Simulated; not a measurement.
# YScO3 (Pnma): the host for defect calculations, part 3 of 4

Aim: the runs on the perfect crystal YScO3 (Pnma) that a defect calculation needs first.

Plane-wave PAW DFT, PBEsol; relaxation of the host's cell and atoms; PAW set soft_1 (the session's first sound run).

So far. Step 3 (Dielectric tensors of the host): The principal values of the electronic dielectric tensor are 4.59, 4.84 and 4.85. The principal values of the static dielectric tensor are 22.17, 25.60 and 34.23.

## (6) Defect free supercell relaxed from its symmetric sites

This cell, the one that will hold the defects, is built from the relaxed host. Its coarser k-points can move the atoms a little, so it is relaxed from the symmetric sites, as the reference for the test of stability.

This step: plane-wave PAW DFT, PBEsol; relaxation of the defect-free supercell from its symmetric sites; PAW set soft_1.

The input, pristine.symmetric/input.yaml:

```yaml
crystal:
  lattice:
    - [0.0, 7.8699540572, 5.3903952023]
    - [5.6834706614, 0.0, 5.3903952023]
    - [5.6834706614, 7.8699540572, 0.0]
  atoms:
    - { symbol: "Y", position: [0.3965349714, 0.5829957621, 0.3534650286] }
    - { symbol: "Y", position: [0.8965349714, 0.0829957621, 0.8534650286] }
    - { symbol: "Y", position: [0.0829957621, 0.3965349714, 0.1670042379] }
    - { symbol: "Y", position: [0.5829957621, 0.8965349714, 0.6670042379] }
    - { symbol: "Y", position: [0.4170042379, 0.1034650286, 0.3329957621] }
    - { symbol: "Y", position: [0.9170042379, 0.6034650286, 0.8329957621] }
    - { symbol: "Y", position: [0.1034650286, 0.9170042379, 0.1465349714] }
    - { symbol: "Y", position: [0.6034650286, 0.4170042379, 0.6465349714] }
    - { symbol: Sc, position: [0.25, 0.25, 0.75] }
    - { symbol: Sc, position: [0.75, 0.75, 0.25] }
    - { symbol: Sc, position: [0.0, 0.0, 0.5] }
    - { symbol: Sc, position: [0.5, 0.5, 0.0] }
    - { symbol: Sc, position: [0.25, 0.75, 0.75] }
    - { symbol: Sc, position: [0.75, 0.25, 0.25] }
    - { symbol: Sc, position: [0.0, 0.5, 0.5] }
    - { symbol: Sc, position: [0.5, 0.0, 0.0] }
    - { symbol: O, position: [0.4686406158, 0.1616153185, 0.7813593842] }
    - { symbol: O, position: [0.9686406158, 0.6616153185, 0.2813593842] }
    - { symbol: O, position: [0.4086701151, 0.7827703886, 0.0229484152] }
    - { symbol: O, position: [0.9086701151, 0.2827703886, 0.5229484152] }
    - { symbol: O, position: [0.2270515848, 0.9643889189, 0.8413298849] }
    - { symbol: O, position: [0.7270515848, 0.4643889189, 0.3413298849] }
    - { symbol: O, position: [0.2827703886, 0.4086701151, 0.2856110811] }
    - { symbol: O, position: [0.7827703886, 0.9086701151, 0.7856110811] }
    - { symbol: O, position: [0.4643889189, 0.2270515848, 0.4672296114] }
    - { symbol: O, position: [0.9643889189, 0.7270515848, 0.9672296114] }
    - { symbol: O, position: [0.1616153185, 0.9686406158, 0.5883846815] }
    - { symbol: O, position: [0.6616153185, 0.4686406158, 0.0883846815] }
    - { symbol: O, position: [0.3383846815, 0.5313593842, 0.9116153185] }
    - { symbol: O, position: [0.8383846815, 0.0313593842, 0.4116153185] }
    - { symbol: O, position: [0.2172296114, 0.0913298849, 0.2143889189] }
    - { symbol: O, position: [0.7172296114, 0.5913298849, 0.7143889189] }
    - { symbol: O, position: [0.0356110811, 0.2729484152, 0.0327703886] }
    - { symbol: O, position: [0.5356110811, 0.7729484152, 0.5327703886] }
    - { symbol: O, position: [0.0913298849, 0.7172296114, 0.4770515848] }
    - { symbol: O, position: [0.5913298849, 0.2172296114, 0.9770515848] }
    - { symbol: O, position: [0.2729484152, 0.5356110811, 0.6586701151] }
    - { symbol: O, position: [0.7729484152, 0.0356110811, 0.1586701151] }
    - { symbol: O, position: [0.0313593842, 0.3383846815, 0.7186406158] }
    - { symbol: O, position: [0.5313593842, 0.8383846815, 0.2186406158] }
basis:
  ecutwfc: 420
  xc_grid: 2
hamiltonian:
  xc: pbesol
  pseudopotentials: { kind: paw, paw: { folder: soft_1 }, xc_functional: pbe }
kpoints:
  mp_grid: { grid: [1, 1, 1], shift: [0.25, 0.25, 0.25] }
scf:
  occupations: { method: fermi_dirac, width: 0.01 }
  max_iter: 80
output:
  forces: true
relax:
  f_tol: 0.01
  max_steps: 60
  escape_saddle: false
checkpoint:
  write: "../pristine.symmetric.run"
  compress: false
  write_wavefunctions: false
  write_every: 100000
```

Command:

```sh
$ dft run input.yaml --threads 4 --pin off --max-ram 15073MiB --backend cpu --events-out ev --progress --plain --runs-dir out
```

Numbers of over 12 decimals in the logs are rounded to 6 here.

The program printed:

```text
[...]
Crystal: 40 atoms, lattice volume = 482.210 Å³
Basis set: ecut = 420 eV, 9391 PW (Γ), exchange–correlation on 128×108×144 points (8 copies of the dense FFT grid, shifted against one another)
Bands: 200, of which v1, the nominal top of the filled ones, is band 160 counted from 1 (159 counted from 0)
Symmetry: 4 space group operations
k-points: 1
[...]
SCF iter   1: F=—  HF=-60796.307169 eV  |F-HF|=—  |Δ(HF+E_count)|=         —  Δρ=5.05e-2  dr2=9.62e0  ethr=3.10e-3  ⟨swp⟩=5.0  Hψ=731  notcnv=0  defer=18
[...]
SCF iter   8: F=-60795.649826 eV  HF=-60795.649826 eV  |F-HF|=7.91e-8  |Δ(HF+E_count)|=   3.95e-5  Δρ=2.14e-5  dr2=2.18e-6  ethr=7.81e-10  ⟨swp⟩=3.0  Hψ=697  notcnv=0
SCF 1 converged in 8 iterations: F = -60795.649826 eV  dr2 = 2.18e-6
[...]
relax step   1: F+E_penalty+E_count = -60795.64982597 eV  Δ(F+E_penalty+E_count) = +0.000e0 eV  max|allowed force component| = 1.079e-1 eV/Å  Δτ_max = 0.0000 Å  (8 SCF iters, dr2 threshold 2.50e-6 eV, accepted)
[...]
relax step   2: F+E_penalty+E_count = -60795.65569806 eV  Δ(F+E_penalty+E_count) = -5.872e-3 eV  max|allowed force component| = 6.424e-2 eV/Å  Δτ_max = 0.0135 Å  (5 SCF iters, dr2 threshold 7.28e-7 eV, accepted)
relax step   3: F+E_penalty+E_count = -60795.65726083 eV  Δ(F+E_penalty+E_count) = -1.563e-3 eV  max|allowed force component| = 3.391e-2 eV/Å  Δτ_max = 0.0100 Å  (5 SCF iters, dr2 threshold 2.58e-7 eV, accepted)
relax step   4: F+E_penalty+E_count = -60795.65760740 eV  Δ(F+E_penalty+E_count) = -3.466e-4 eV  max|allowed force component| = 5.375e-3 eV/Å  Δτ_max = 0.0023 Å  (4 SCF iters, dr2 threshold 3.20e-7 eV, accepted)
[...]
SCF iter   2: F=-60795.657607 eV  HF=-60795.657607 eV  |F-HF|=7.38e-9  |Δ(HF+E_count)|=   1.91e-5  Δρ=3.91e-6  dr2=5.52e-8  ethr=3.13e-11  ⟨swp⟩=1.0  Hψ=526  notcnv=0
SCF 5 converged in 2 iterations: F = -60795.657607 eV  dr2 = 5.52e-8
relax step   5: F+E_penalty+E_count = -60795.65760741 eV  Δ(F+E_penalty+E_count) = -1.452e-8 eV  max|allowed force component| = 5.375e-3 eV/Å  Δτ_max = 0.0000 Å  (2 SCF iters, accepted)
SCF converged after 2 iterations
Free energy (F): -60795.657607 eV
[...]
Internal energy: -60795.657607 eV  (E = F + TS)
E sigma→0 (E₀):  -60795.657607 eV
Fermi energy:    11.745729 eV
[...]
--- Forces (eV/Å), atoms counted from 1 ---
  atom   1  Y     -0.00141314    -0.00115438     0.00223606
  atom   2  Y     -0.00141314    -0.00115438     0.00223606
  atom   3  Y      0.00104858    -0.00047817     0.00276388
  atom   4  Y      0.00104858    -0.00047817     0.00276388
  atom   5  Y     -0.00104858     0.00047817    -0.00276388
  atom   6  Y     -0.00104858     0.00047817    -0.00276388
  atom   7  Y      0.00141314     0.00115438    -0.00223606
  atom   8  Y      0.00141314     0.00115438    -0.00223606
  atom   9  Sc     0.00000000     0.00000000     0.00000000
  atom  10  Sc     0.00000000     0.00000000     0.00000000
  atom  11  Sc    -0.00000000     0.00000000     0.00000000
  atom  12  Sc     0.00000000     0.00000000    -0.00000000
  atom  13  Sc     0.00000000     0.00000000     0.00000000
  atom  14  Sc     0.00000000     0.00000000     0.00000000
  atom  15  Sc     0.00000000     0.00000000     0.00000000
  atom  16  Sc     0.00000000     0.00000000     0.00000000
  atom  17  O     -0.00406868    -0.00152588     0.00177624
  atom  18  O     -0.00406868    -0.00152588     0.00177624
  atom  19  O      0.00493419     0.00410011     0.00190285
  atom  20  O      0.00493419     0.00410011     0.00190285
  atom  21  O      0.00130048     0.00119834     0.00424244
  atom  22  O      0.00130048     0.00119834     0.00424244
  atom  23  O     -0.00537458    -0.00030950     0.00132389
  atom  24  O     -0.00537458    -0.00030950     0.00132389
  atom  25  O     -0.00401814     0.00082407     0.00437367
  atom  26  O     -0.00401814     0.00082407     0.00437367
  atom  27  O     -0.00053700     0.00006570     0.00083445
  atom  28  O     -0.00053700     0.00006570     0.00083445
  atom  29  O      0.00053700    -0.00006570    -0.00083445
  atom  30  O      0.00053700    -0.00006570    -0.00083445
  atom  31  O      0.00537458     0.00030950    -0.00132389
  atom  32  O      0.00537458     0.00030950    -0.00132389
  atom  33  O      0.00401814    -0.00082407    -0.00437367
  atom  34  O      0.00401814    -0.00082407    -0.00437367
  atom  35  O     -0.00493419    -0.00410011    -0.00190285
  atom  36  O     -0.00493419    -0.00410011    -0.00190285
  atom  37  O     -0.00130048    -0.00119834    -0.00424244
  atom  38  O     -0.00130048    -0.00119834    -0.00424244
  atom  39  O      0.00406868     0.00152588    -0.00177624
  atom  40  O      0.00406868     0.00152588    -0.00177624
  max |Σ_I F_I| component: 4.34e-18 eV/Å
--- Relaxed structure (5 steps of the walk, 5 accepted, 0 SCFs on fresh bases) ---
  F+E_penalty+E_count = -60795.65760741 eV   max|allowed force component| = 5.375e-3 eV/Å
  atoms:
    - { symbol: Y, position: [0.396719, 0.582485, 0.353182] }
    - { symbol: Y, position: [0.896719, 0.082485, 0.853182] }
    - { symbol: Y, position: [0.082516, 0.396424, 0.167469] }
    - { symbol: Y, position: [0.582516, 0.896424, 0.667469] }
    - { symbol: Y, position: [0.417484, 0.103576, 0.332531] }
    - { symbol: Y, position: [0.917484, 0.603576, 0.832531] }
    - { symbol: Y, position: [0.103281, 0.917515, 0.146818] }
    - { symbol: Y, position: [0.603281, 0.417515, 0.646818] }
    - { symbol: Sc, position: [0.250000, 0.250000, 0.75] }
    - { symbol: Sc, position: [0.75, 0.75, 0.25] }
    - { symbol: Sc, position: [0, 0, 0.5] }
    - { symbol: Sc, position: [0.500000, 0.500000, 5.551115123125783e-17] }
    - { symbol: Sc, position: [0.250000, 0.75, 0.75] }
    - { symbol: Sc, position: [0.75, 0.250000, 0.250000] }
    - { symbol: Sc, position: [-2.7755575615628914e-17, 0.5, 0.5] }
    - { symbol: Sc, position: [0.5, -2.7755575615628914e-17, 2.7755575615628914e-17] }
    - { symbol: O, position: [0.468440, 0.161768, 0.781500] }
    - { symbol: O, position: [0.968440, 0.661768, 0.281500] }
    - { symbol: O, position: [0.408315, 0.782943, 0.023337] }
    - { symbol: O, position: [0.908315, 0.282943, 0.523337] }
    - { symbol: O, position: [0.227388, 0.964356, 0.841478] }
    - { symbol: O, position: [0.727388, 0.464356, 0.341478] }
    - { symbol: O, position: [0.283361, 0.407093, 0.286123] }
    - { symbol: O, position: [0.783361, 0.907093, 0.786123] }
    - { symbol: O, position: [0.463948, 0.226790, 0.466612] }
    - { symbol: O, position: [0.963948, 0.726790, 0.966612] }
    - { symbol: O, position: [0.161249, 0.969081, 0.588726] }
    - { symbol: O, position: [0.661249, 0.469081, 0.088726] }
    - { symbol: O, position: [0.338751, 0.530919, 0.911274] }
    - { symbol: O, position: [0.838751, 0.030919, 0.411274] }
    - { symbol: O, position: [0.216639, 0.092907, 0.213877] }
    - { symbol: O, position: [0.716639, 0.592907, 0.713877] }
    - { symbol: O, position: [0.036052, 0.273210, 0.033388] }
    - { symbol: O, position: [0.536052, 0.773210, 0.533388] }
    - { symbol: O, position: [0.091685, 0.717057, 0.476663] }
    - { symbol: O, position: [0.591685, 0.217057, 0.976663] }
    - { symbol: O, position: [0.272612, 0.535644, 0.658522] }
    - { symbol: O, position: [0.772612, 0.035644, 0.158522] }
    - { symbol: O, position: [0.031560, 0.338232, 0.718500] }
    - { symbol: O, position: [0.531560, 0.838232, 0.218500] }
```

It took 9.4 s on 4 threads of Arm Neoverse V2, shared host; peak memory 0.89 GiB.

Relaxation path:

```tsv
step	energy less that of the first step (eV)	largest force component (eV/Å)
1	0.0000	0.1079
2	-0.0059	0.0642
3	-0.0074	0.0339
4	-0.0078	0.0054
5	-0.0078	0.0054
```

Forces are held to the 4 operations that the run works with; a distortion that breaks them can't arise in this run.

The atoms that moved most (Å):

```tsv
atom	dx	dy	dz	length
O24	-0.006	0.009	-0.005	0.012
O31	0.006	-0.009	0.005	0.012
O32	0.006	-0.009	0.005	0.012
O23	-0.006	0.009	-0.005	0.012
O33	0.005	0.008	0.004	0.010
O25	-0.005	-0.008	-0.004	0.010
O34	0.005	0.008	0.004	0.010
O26	-0.005	-0.008	-0.004	0.010
```

The relaxed structure:

```xyz
40
Lattice="0.0000 7.8700 5.3904 5.6835 0.0000 5.3904 5.6835 7.8700 0.0000" Properties=species:S:1:pos:R:3 pbc="T T T"
Y     5.3178    5.9017    5.2783
Y     5.3178   13.7716    5.2783
Y     3.2049    1.9674    2.5817
Y     8.8883    9.8373    7.9721
Y     2.4786    5.9026    2.8087
Y     8.1621   13.7725    8.1991
Y     6.0491    1.9683    5.5025
Y     6.0491    9.8382    5.5025
Sc    5.6835    7.8700    2.6952
Sc    5.6835    7.8700    8.0856
Sc    2.8417    3.9350    0.0000
Sc    2.8417    3.9350    5.3904
Sc    8.5252    7.8700    5.3904
Sc    2.8417    7.8700    5.3904
Sc    5.6835    3.9350    2.6952
Sc    0.0000    3.9350    2.6952
O     5.3610    9.8370    3.3971
O     5.3610    9.8370    8.7875
O     4.5825    3.3971    6.4214
O     4.5825   11.2670    6.4214
O    10.2634    8.4119    6.4240
O     4.5799    8.4119    6.4240
O     3.9399    4.4818    3.7218
O     9.6233   12.3518    9.1122
O     3.9409    7.3235    3.7234
O     9.6244   15.1934    9.1137
O     8.8538    5.9023    6.0929
O     3.1703    5.9023    6.0929
O     8.1967    9.8376    4.6879
O     2.5132    9.8376    4.6879
O     1.7436    3.3881    1.6686
O     7.4271   11.2581    7.0590
O     1.7425    0.5465    1.6670
O     7.4260    8.4164    7.0574
O     6.7845    4.4729    4.3594
O     6.7845   12.3428    4.3594
O     6.7870    7.3280    4.3568
O     1.1035    7.3280    4.3568
O     6.0059    5.9029    1.9933
O     6.0059    5.9029    7.3837
```

(Continued in part 4 of 4.)

[Logs are printed without paths, hosts, clocks, repeated set-up lines and the standing remarks that a program may print on its own settings, such as how far it seeks lower states.]

[Hosts, paths, dates, database ids (printed as entryN), source tags and the programs' standing remarks are cut or masked in the printed files.]

[Runs of the host that timed out are not shown.]

[For some hosts the program warned that the k-mesh of the response run may be too coarse for force constants and the static dielectric constant; such warnings are not always shown.]
